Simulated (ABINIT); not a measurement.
# Beyond one shot: AlP (P6_3mc), part 2 of 3

Wanted: G0W0 and self-consistent gaps of AlP (P6_3mc), with the cost of the cycles.

ABINIT 10.8.3; LDA and many-body steps on it, plane waves. Known limits of the many-body steps: not at the basis limit; coarse k mesh.

So far. Step 5 (evGW0, cycle 1): Against G0W0 in ABINIT (3×3×2 mesh, 83 bands, screening to 106.1 eV, Godby-Needs plasmon pole), the gap moves by +0.216 eV. This first cycle still uses the starting levels; it takes the full correction, at all points of the mesh, and its linearised value is 2.890 eV. Step 6 (evGW0, cycle 2): Against the cycle before, the gap moves by −0.106 eV.

## 7. evGW0, cycle 3

Level of this step: evGW0 on LDA, plane waves, norm-conserving pseudopotentials (ABINIT).

Contents of run.abi:

```
acell 3*1.0 Angstrom
rprim 
  3.863482788917 0.000000000021 0.000000000000
  -1.931741394477 3.345874242275 0.000000000000
  0.000000000000 0.000000000000 6.341443150000
ntypat 2
znucl 13 15
natom 4
typat 1 1 2 2
xred 
  0.333333333333 0.666666666667 0.000069000000
  0.666666666667 0.333333333333 0.500069000000
  0.333333333333 0.666666666667 0.374931000000
  0.666666666667 0.333333333333 0.874931000000
pp_dirpath "pseudos"
pseudos "Al.upf, P.upf"
ecut 18
ngkpt 3 3 2
nshiftk 1
shiftk 0 0 0
kptopt 1
chksymbreak 0
istwfk *1
occopt 1
irdwfk 1
optdriver 4
nband 83
gwcalctyp 10
ecutsigx 18
symsigma 1
nkptgw 6
kptgw 
  0.0000000000 0.0000000000 0.0000000000
  0.3333333333 0.0000000000 0.0000000000
  0.3333333333 0.3333333333 0.0000000000
  0.0000000000 0.0000000000 0.5000000000
  0.3333333333 0.0000000000 0.5000000000
  0.3333333333 0.3333333333 0.5000000000
bdgw 
  1 22
  1 22
  1 22
  1 22
  1 22
  1 22
ecuteps 3.9
irdscr 1
ppmodel 1
irdqps 1
indata_prefix "in"
outdata_prefix "out"
tmpdata_prefix "tmp"
```

Run with:

```console
$ OMP_NUM_THREADS=1 mpirun -n 4 abinit run.abi > log
```

What it wrote:

```text
.Version 10.8.3 of ABINIT. v10.8.2 released Aug 2026.

 Symmetries : space group P6_3 m c (#186); Bravais hP (primitive hexag.)
[... echo of the input left out ...]
== DATASET  1 ==================================================================
-   mpi_nproc: 4, omp_nthreads: 1 (-1 if OMP is not activated)

--- !DatasetInfo
iteration_state: {dtset: 1, }
dimensions: {natom: 4, nkpt: 6, mband: 83, nsppol: 1, nspinor: 1, nspden: 1, mpw: 2040, }
cutoff_energies: {ecut:  18.0, pawecutdg:  -1.0, }
[...]
.  kptgw no:  4; Maximum DeltaE = (   0.065  -0.018) for band index:  1
.  kptgw no:  5; Maximum DeltaE = (   0.082  -0.004) for band index:  1
.  kptgw no:  6; Maximum DeltaE = (   0.100   0.013) for band index:  1

== END DATASET(S) ==============================================================
================================================================================

 -outvars: echo values of variables after computation  --------
           etotal      0.0000000000E+00
            nband          83
             nkpt           6
          spgroup         186
 [... the other variables as echoed above ...]

 Calculation completed.
```

Run time: 40 s. Hardware: 4 MPI ranks of Arm Neoverse V2, shared host; peak memory 0.68 GiB.

Numbers from this step:

* quasiparticle gap on the mesh: 3.014 eV
* gap of the density functional on the mesh: 2.102 eV
* k of the valence top: 0, 0, 0
* k of the conduction bottom: 0.3333, 0.3333, 0
* least direct quasiparticle gap on the computed points: 3.308 eV

Against the cycle before, the gap moves by +0.014 eV.

## 8. evGW0, cycle 4

run.abi is that of step 7.

What it wrote:

```text
.Version 10.8.3 of ABINIT. v10.8.2 released Aug 2026.

 Symmetries : space group P6_3 m c (#186); Bravais hP (primitive hexag.)
[... echo of the input left out ...]
== DATASET  1 ==================================================================
-   mpi_nproc: 4, omp_nthreads: 1 (-1 if OMP is not activated)

--- !DatasetInfo
iteration_state: {dtset: 1, }
dimensions: {natom: 4, nkpt: 6, mband: 83, nsppol: 1, nspinor: 1, nspden: 1, mpw: 2040, }
cutoff_energies: {ecut:  18.0, pawecutdg:  -1.0, }
[...]
.  kptgw no:  4; Maximum DeltaE = (  -0.030  -0.004) for band index:  1
.  kptgw no:  5; Maximum DeltaE = (  -0.041   0.001) for band index:  1
.  kptgw no:  6; Maximum DeltaE = (  -0.054  -0.007) for band index:  2

== END DATASET(S) ==============================================================
================================================================================

 -outvars: echo values of variables after computation  --------
           etotal      0.0000000000E+00
            nband          83
             nkpt           6
          spgroup         186
 [... the other variables as echoed above ...]

 Calculation completed.
```

The job ended after 40 s (4 MPI ranks; peak memory 0.67 GiB; 2.7 min of CPU time).

This step gave:

```yaml
quasiparticle_gap_on_the_mesh: 3.011 eV
gap_of_the_density_functional_on_the_mesh: 2.102 eV
k_of_the_valence_top: 0, 0, 0
k_of_the_conduction_bottom: 0.3333, 0.3333, 0
least_direct_quasiparticle_gap_on_the_computed_points: 3.305 eV
```

Against the cycle before, the gap moves by −0.003 eV.

## 9. Screening, 3×3×2 mesh, 83 bands, screening to 106.1 eV

This step: RPA screening on LDA, plane waves, norm-conserving pseudopotentials.

Contents of run.abi:

```
acell 3*1.0 Angstrom
rprim 
  3.863482788917 0.000000000021 0.000000000000
  -1.931741394477 3.345874242275 0.000000000000
  0.000000000000 0.000000000000 6.341443150000
ntypat 2
znucl 13 15
natom 4
typat 1 1 2 2
xred 
  0.333333333333 0.666666666667 0.000069000000
  0.666666666667 0.333333333333 0.500069000000
  0.333333333333 0.666666666667 0.374931000000
  0.666666666667 0.333333333333 0.874931000000
pp_dirpath "pseudos"
pseudos "Al.upf, P.upf"
ecut 18
ngkpt 3 3 2
nshiftk 1
shiftk 0 0 0
kptopt 1
chksymbreak 0
istwfk *1
occopt 1
irdwfk 1
optdriver 3
nband 83
ecuteps 3.9
inclvkb 2
awtr 1
symchi 1
gwcalctyp 10
mbpt_sciss 1.049 eV
nqptdm 1
qptdm 
  0 0 0
indata_prefix "in"
outdata_prefix "out"
tmpdata_prefix "tmp"
```

What it wrote:

```text
.Version 10.8.3 of ABINIT. v10.8.2 released Aug 2026.

 Symmetries : space group P6_3 m c (#186); Bravais hP (primitive hexag.)
[... echo of the input left out ...]
== DATASET  1 ==================================================================
-   mpi_nproc: 4, omp_nthreads: 1 (-1 if OMP is not activated)

--- !DatasetInfo
iteration_state: {dtset: 1, }
dimensions: {natom: 4, nkpt: 6, mband: 83, nsppol: 1, nspinor: 1, nspden: 1, mpw: 2040, }
cutoff_energies: {ecut:  18.0, pawecutdg:  -1.0, }
electrons: {nelect:   1.60000000E+01, charge:   0.00000000E+00, occopt:   1.00000000E+00, tsmear:   1.00000000E-02, }

 SCREENING: Calculation of the susceptibility and dielectric matrices

 Based on a program developped by R.W. Godby, V. Olevano, G. Onida, and L. Reining.
 Incorporated in ABINIT by V. Olevano, G.-M. Rignanese, and M. Torrent.
.Using double precision arithmetic ; gwpc =  8

[... cell and pseudopotentials left out ...]
--------------------------------------------------------------------------------

 ==== K-mesh for the wavefunctions ====
 Number of points in the irreducible wedge :     6
[... list of points left out ...]
 Together with 12 symmetry operations and time-reversal symmetry
 yields    18 points in the full Brillouin Zone.

 ==== Q-mesh for the screening function ====
 Number of points in the irreducible wedge :     6
[... list of points left out ...]
 Together with 12 symmetry operations and time-reversal symmetry
 yields    18 points in the full Brillouin Zone.

 setmesh: FFT mesh size selected  =    18x   18x   36
          total number of points  =        11664

 vcoul_init : cutoff-mode = AUXILIARY_FUNCTION
 q-points for optical limit:   1
     1)      0.000010    0.000020    0.000030

 Dielectric matrix will be calculated only for some
 selected q points provided by the user through the input variables
 nqptdm and qptdm

- screening: taking advantage of time-reversal symmetry
- Maximum band index for partially occupied states nbvw = 8
- Remaining bands to be divided among processors   nbcw = 75
- Number of bands treated by each node ~18

 rdqps: reading QP wavefunctions of the previous step
        looking for file in_QPS
 file not found, 1st iteration initialized with KS eigenelements

 screening : performing a first self-consistency
 update of the energies in W by a scissor operator
 applying a scissor operator of [eV] :   1.049

 Number of electrons calculated from density =   16.0000; Expected =   16.0000
 average of density, n =  0.028923
 r_s =    2.0209
 omega_plasma =   16.4051 [eV]

 calculating chi0 at frequencies [eV] :
  1    0.000000E+00    0.000000E+00
  2    0.000000E+00    1.640510E+01

--------------------------------------------------------------------------------
  q-point number  1        q = ( 0.000000, 0.000000, 0.000000) [r.l.u.]
--------------------------------------------------------------------------------
[... chi0 elements left out ...]
 For q-point:  0.000010 0.000020 0.000030
  dielectric constant =   9.8522
  dielectric constant without local fields =  11.0965

  Average fulfillment of the sum rule on Im[epsilon] for q-point    1 :     81.45  [%]
[... wings left out ...]
== END DATASET(S) ==============================================================
================================================================================

 -outvars: echo values of variables after computation  --------
           etotal      0.0000000000E+00
            nband          83
             nkpt           6
          spgroup         186
 [... the other variables as echoed above ...]

 Calculation completed.
```

Elapsed: 3 s, on 4 MPI ranks; peak memory 0.11 GiB.

Numbers from this step:

- ε∞ with local fields, on this mesh, along the program's q direction: 9.852
- the same without local fields: 11.10
- plasma frequency: 16.41 eV
- plane waves in the screening matrix: 197

This screening uses the functional's bands under a rigid shift, the mean opening of the cycle before.

## 10. Screening, 3×3×2 mesh, 83 bands, screening to 106.1 eV

This step: RPA screening on LDA from quasiparticle energies, plane waves, norm-conserving pseudopotentials.

run.abi: that of step 9 with these lines changed.

```diff
@@ -31,7 +31,11 @@
 symchi 1
+irdqps 1
 gwcalctyp 10
-mbpt_sciss 1.049 eV
-nqptdm 1
+nqptdm 5
 qptdm 
-  0 0 0
+  0.3333333333 0.0000000000 0.0000000000
+  0.3333333333 0.3333333333 0.0000000000
+  0.0000000000 0.0000000000 0.5000000000
+  0.3333333333 0.0000000000 0.5000000000
+  0.3333333333 0.3333333333 0.5000000000
 indata_prefix "in"
```

Contents of mrgscr.stdin:

```
2
merged
q0_SCR
out_SCR
1
```

Run with:

```console
$ OMP_NUM_THREADS=1 mpirun -n 4 abinit run.abi > log; mrgscr < mrgscr.stdin
```

What it wrote:

```text
.Version 10.8.3 of ABINIT. v10.8.2 released Aug 2026.

 Symmetries : space group P6_3 m c (#186); Bravais hP (primitive hexag.)
[... echo of the input left out ...]
== DATASET  1 ==================================================================
-   mpi_nproc: 4, omp_nthreads: 1 (-1 if OMP is not activated)

--- !DatasetInfo
iteration_state: {dtset: 1, }
dimensions: {natom: 4, nkpt: 6, mband: 83, nsppol: 1, nspinor: 1, nspden: 1, mpw: 2040, }
cutoff_energies: {ecut:  18.0, pawecutdg:  -1.0, }
[...]
q-point number  1        q = ( 0.333333, 0.000000, 0.000000) [r.l.u.]
--------------------------------------------------------------------------------
[... chi0 elements left out ...]
  Average fulfillment of the sum rule on Im[epsilon] for q-point    2 :     86.87  [%]

--------------------------------------------------------------------------------
  q-point number  2        q = ( 0.333333, 0.333333, 0.000000) [r.l.u.]
--------------------------------------------------------------------------------
[... chi0 elements left out ...]
  Average fulfillment of the sum rule on Im[epsilon] for q-point    3 :     83.42  [%]

 [... 3 further q-points ...]
```

It took 3.4 s on 4 MPI ranks; peak memory 0.37 GiB.

Numbers from this step:

| Item | Value |
| --- | --- |
| plasma frequency | 16.41 eV |
| plane waves in the screening matrix | 197 |

This screening reads the quasiparticle levels of the cycle before.

## 11. evGW, cycle 1

This step: evGW on LDA, plane waves, norm-conserving pseudopotentials.

run.abi: that of step 10 with these lines changed.

```diff
@@ -25,12 +25,10 @@
 irdwfk 1
-optdriver 3
+optdriver 4
 nband 83
-ecuteps 3.9
-inclvkb 2
-awtr 1
-symchi 1
-irdqps 1
 gwcalctyp 10
-nqptdm 5
-qptdm 
+ecutsigx 18
+symsigma 1
+nkptgw 6
+kptgw 
+  0.0000000000 0.0000000000 0.0000000000
   0.3333333333 0.0000000000 0.0000000000
@@ -40,2 +38,13 @@
   0.3333333333 0.3333333333 0.5000000000
+bdgw 
+  1 22
+  1 22
+  1 22
+  1 22
+  1 22
+  1 22
+ecuteps 3.9
+irdscr 1
+ppmodel 1
+irdqps 1
 indata_prefix "in"
```

Run with:

```console
$ OMP_NUM_THREADS=1 mpirun -n 4 abinit run.abi > log
```

What it wrote:

```text
.Version 10.8.3 of ABINIT. v10.8.2 released Aug 2026.

 Symmetries : space group P6_3 m c (#186); Bravais hP (primitive hexag.)
[... echo of the input left out ...]
== DATASET  1 ==================================================================
-   mpi_nproc: 4, omp_nthreads: 1 (-1 if OMP is not activated)

--- !DatasetInfo
iteration_state: {dtset: 1, }
dimensions: {natom: 4, nkpt: 6, mband: 83, nsppol: 1, nspinor: 1, nspden: 1, mpw: 2040, }
cutoff_energies: {ecut:  18.0, pawecutdg:  -1.0, }
[...]
.  kptgw no:  4; Maximum DeltaE = (  -0.299  -0.013) for band index:  1
.  kptgw no:  5; Maximum DeltaE = (  -0.255   0.013) for band index:  1
.  kptgw no:  6; Maximum DeltaE = (  -0.239  -0.002) for band index:  2

== END DATASET(S) ==============================================================
================================================================================

 -outvars: echo values of variables after computation  --------
           etotal      0.0000000000E+00
            nband          83
             nkpt           6
          spgroup         186
 [... the other variables as echoed above ...]

 Calculation completed.
```

It took 40 s on 4 MPI ranks; peak memory 0.67 GiB.

Numbers from this step:

* quasiparticle gap on the mesh: 3.165 eV
* gap of the density functional on the mesh: 2.102 eV
* k of the valence top: 0, 0, 0
* k of the conduction bottom: 0.3333, 0.3333, 0
* least direct quasiparticle gap on the computed points: 3.466 eV

Against G0W0 in ABINIT (3×3×2 mesh, 83 bands, screening to 106.1 eV, Godby-Needs plasmon pole), the gap moves by +0.275 eV.

## 12. Screening, 3×3×2 mesh, 83 bands, screening to 106.1 eV

This step: RPA screening on LDA, plane waves, norm-conserving pseudopotentials.

Contents of run.abi:

```
acell 3*1.0 Angstrom
rprim 
  3.863482788917 0.000000000021 0.000000000000
  -1.931741394477 3.345874242275 0.000000000000
  0.000000000000 0.000000000000 6.341443150000
ntypat 2
znucl 13 15
natom 4
typat 1 1 2 2
xred 
  0.333333333333 0.666666666667 0.000069000000
  0.666666666667 0.333333333333 0.500069000000
  0.333333333333 0.666666666667 0.374931000000
  0.666666666667 0.333333333333 0.874931000000
pp_dirpath "pseudos"
pseudos "Al.upf, P.upf"
ecut 18
ngkpt 3 3 2
nshiftk 1
shiftk 0 0 0
kptopt 1
chksymbreak 0
istwfk *1
occopt 1
irdwfk 1
optdriver 3
nband 83
ecuteps 3.9
inclvkb 2
awtr 1
symchi 1
gwcalctyp 10
mbpt_sciss 1.224 eV
nqptdm 1
qptdm 
  0 0 0
indata_prefix "in"
outdata_prefix "out"
tmpdata_prefix "tmp"
```

What it wrote:

```text
.Version 10.8.3 of ABINIT. v10.8.2 released Aug 2026.

 Symmetries : space group P6_3 m c (#186); Bravais hP (primitive hexag.)
[... echo of the input left out ...]
== DATASET  1 ==================================================================
-   mpi_nproc: 4, omp_nthreads: 1 (-1 if OMP is not activated)

--- !DatasetInfo
iteration_state: {dtset: 1, }
dimensions: {natom: 4, nkpt: 6, mband: 83, nsppol: 1, nspinor: 1, nspden: 1, mpw: 2040, }
cutoff_energies: {ecut:  18.0, pawecutdg:  -1.0, }
[...]
[... chi0 elements left out ...]
 For q-point:  0.000010 0.000020 0.000030
  dielectric constant =   9.5900
  dielectric constant without local fields =  10.7769

  Average fulfillment of the sum rule on Im[epsilon] for q-point    1 :     82.29  [%]
[... wings left out ...]
== END DATASET(S) ==============================================================
================================================================================

 -outvars: echo values of variables after computation  --------
           etotal      0.0000000000E+00
            nband          83
             nkpt           6
          spgroup         186
 [... the other variables as echoed above ...]

 Calculation completed.
```

The job ended after 3 s (4 MPI ranks; peak memory 0.11 GiB; 12 s of CPU time).

Numbers from this step:

```
ε∞ with local fields, on this mesh, along the program's q direction : 9.59
the same without local fields                                       : 10.78
plasma frequency                                                    : 16.41 eV
plane waves in the screening matrix                                 : 197
```

This screening uses the functional's bands under a rigid shift, the mean opening of the cycle before.

## 13. Screening, 3×3×2 mesh, 83 bands, screening to 106.1 eV

This step: RPA screening on LDA from quasiparticle energies, plane waves, norm-conserving pseudopotentials.

run.abi: that of step 12 with these lines changed.

```diff
@@ -31,7 +31,11 @@
 symchi 1
+irdqps 1
 gwcalctyp 10
-mbpt_sciss 1.224 eV
-nqptdm 1
+nqptdm 5
 qptdm 
-  0 0 0
+  0.3333333333 0.0000000000 0.0000000000
+  0.3333333333 0.3333333333 0.0000000000
+  0.0000000000 0.0000000000 0.5000000000
+  0.3333333333 0.0000000000 0.5000000000
+  0.3333333333 0.3333333333 0.5000000000
 indata_prefix "in"
```

mrgscr.stdin is that of step 10.

Run with:

```console
$ OMP_NUM_THREADS=1 mpirun -n 4 abinit run.abi > log; mrgscr < mrgscr.stdin
```

What it wrote:

```text
.Version 10.8.3 of ABINIT. v10.8.2 released Aug 2026.

 Symmetries : space group P6_3 m c (#186); Bravais hP (primitive hexag.)
[... echo of the input left out ...]
== DATASET  1 ==================================================================
-   mpi_nproc: 4, omp_nthreads: 1 (-1 if OMP is not activated)

--- !DatasetInfo
iteration_state: {dtset: 1, }
dimensions: {natom: 4, nkpt: 6, mband: 83, nsppol: 1, nspinor: 1, nspden: 1, mpw: 2040, }
cutoff_energies: {ecut:  18.0, pawecutdg:  -1.0, }
[...]
q-point number  1        q = ( 0.333333, 0.000000, 0.000000) [r.l.u.]
--------------------------------------------------------------------------------
[... chi0 elements left out ...]
  Average fulfillment of the sum rule on Im[epsilon] for q-point    2 :     88.42  [%]

--------------------------------------------------------------------------------
  q-point number  2        q = ( 0.333333, 0.333333, 0.000000) [r.l.u.]
--------------------------------------------------------------------------------
[... chi0 elements left out ...]
  Average fulfillment of the sum rule on Im[epsilon] for q-point    3 :     84.70  [%]

 [... 3 further q-points ...]
```

Elapsed: 3.4 s, on 4 MPI ranks; peak memory 0.37 GiB; 13 s of CPU time.

Numbers from this step:

| Item | Value |
| --- | --- |
| plasma frequency | 16.41 eV |
| plane waves in the screening matrix | 197 |

This screening reads the quasiparticle levels of the cycle before.

## 14. evGW, cycle 2

This step: evGW on LDA, plane waves, norm-conserving pseudopotentials.

run.abi: that of step 13 with these lines changed.

```diff
@@ -25,12 +25,10 @@
 irdwfk 1
-optdriver 3
+optdriver 4
 nband 83
-ecuteps 3.9
-inclvkb 2
-awtr 1
-symchi 1
-irdqps 1
 gwcalctyp 10
-nqptdm 5
-qptdm 
+ecutsigx 18
+symsigma 1
+nkptgw 6
+kptgw 
+  0.0000000000 0.0000000000 0.0000000000
   0.3333333333 0.0000000000 0.0000000000
@@ -40,2 +38,13 @@
   0.3333333333 0.3333333333 0.5000000000
+bdgw 
+  1 22
+  1 22
+  1 22
+  1 22
+  1 22
+  1 22
+ecuteps 3.9
+irdscr 1
+ppmodel 1
+irdqps 1
 indata_prefix "in"
```

Run with:

```console
$ OMP_NUM_THREADS=1 mpirun -n 4 abinit run.abi > log
```

What it wrote:

```text
.Version 10.8.3 of ABINIT. v10.8.2 released Aug 2026.

 Symmetries : space group P6_3 m c (#186); Bravais hP (primitive hexag.)
[... echo of the input left out ...]
== DATASET  1 ==================================================================
-   mpi_nproc: 4, omp_nthreads: 1 (-1 if OMP is not activated)

--- !DatasetInfo
iteration_state: {dtset: 1, }
dimensions: {natom: 4, nkpt: 6, mband: 83, nsppol: 1, nspinor: 1, nspden: 1, mpw: 2040, }
cutoff_energies: {ecut:  18.0, pawecutdg:  -1.0, }
[...]
.  kptgw no:  4; Maximum DeltaE = (   0.060  -0.016) for band index:  1
.  kptgw no:  5; Maximum DeltaE = (   0.017   0.024) for band index:  1
.  kptgw no:  6; Maximum DeltaE = (  -0.045  -0.059) for band index: 21

== END DATASET(S) ==============================================================
================================================================================

 -outvars: echo values of variables after computation  --------
           etotal      0.0000000000E+00
            nband          83
             nkpt           6
          spgroup         186
 [... the other variables as echoed above ...]

 Calculation completed.
```

It took 40 s on 4 MPI ranks; peak memory 0.67 GiB.

Numbers from this step:

```yaml
quasiparticle_gap_on_the_mesh: 3.185 eV
gap_of_the_density_functional_on_the_mesh: 2.102 eV
k_of_the_valence_top: 0, 0, 0
k_of_the_conduction_bottom: 0.3333, 0.3333, 0
least_direct_quasiparticle_gap_on_the_computed_points: 3.484 eV
```

Against the cycle before, the gap moves by +0.020 eV.

[end of part 2 of 3]

[Paths, hosts, dates, memory and timing lines, banners, echoed tables and standing remarks are left out of the program output.]

[Logs are printed without paths, hosts, clocks, repeated set-up lines and the standing remarks that a program may print on its own settings, such as how far it seeks lower states.]

[Runs of the session that timed out or met a known fault of the program may be left out.]

[Hosts, paths, dates, database ids (printed as entryN), source tags and the programs' standing remarks are cut or masked in the printed files.]

[G0W0 gaps are taken among the corrected bands and points alone; a level outside them can change the order at an edge.]

[Where the unnamed code stands beside ABINIT at settings called matched, ABINIT's density can come from a denser mesh and the files from another edition; pairs whose starting gaps differed by over 0.03 eV were left out, so agreement reads better than it is.]
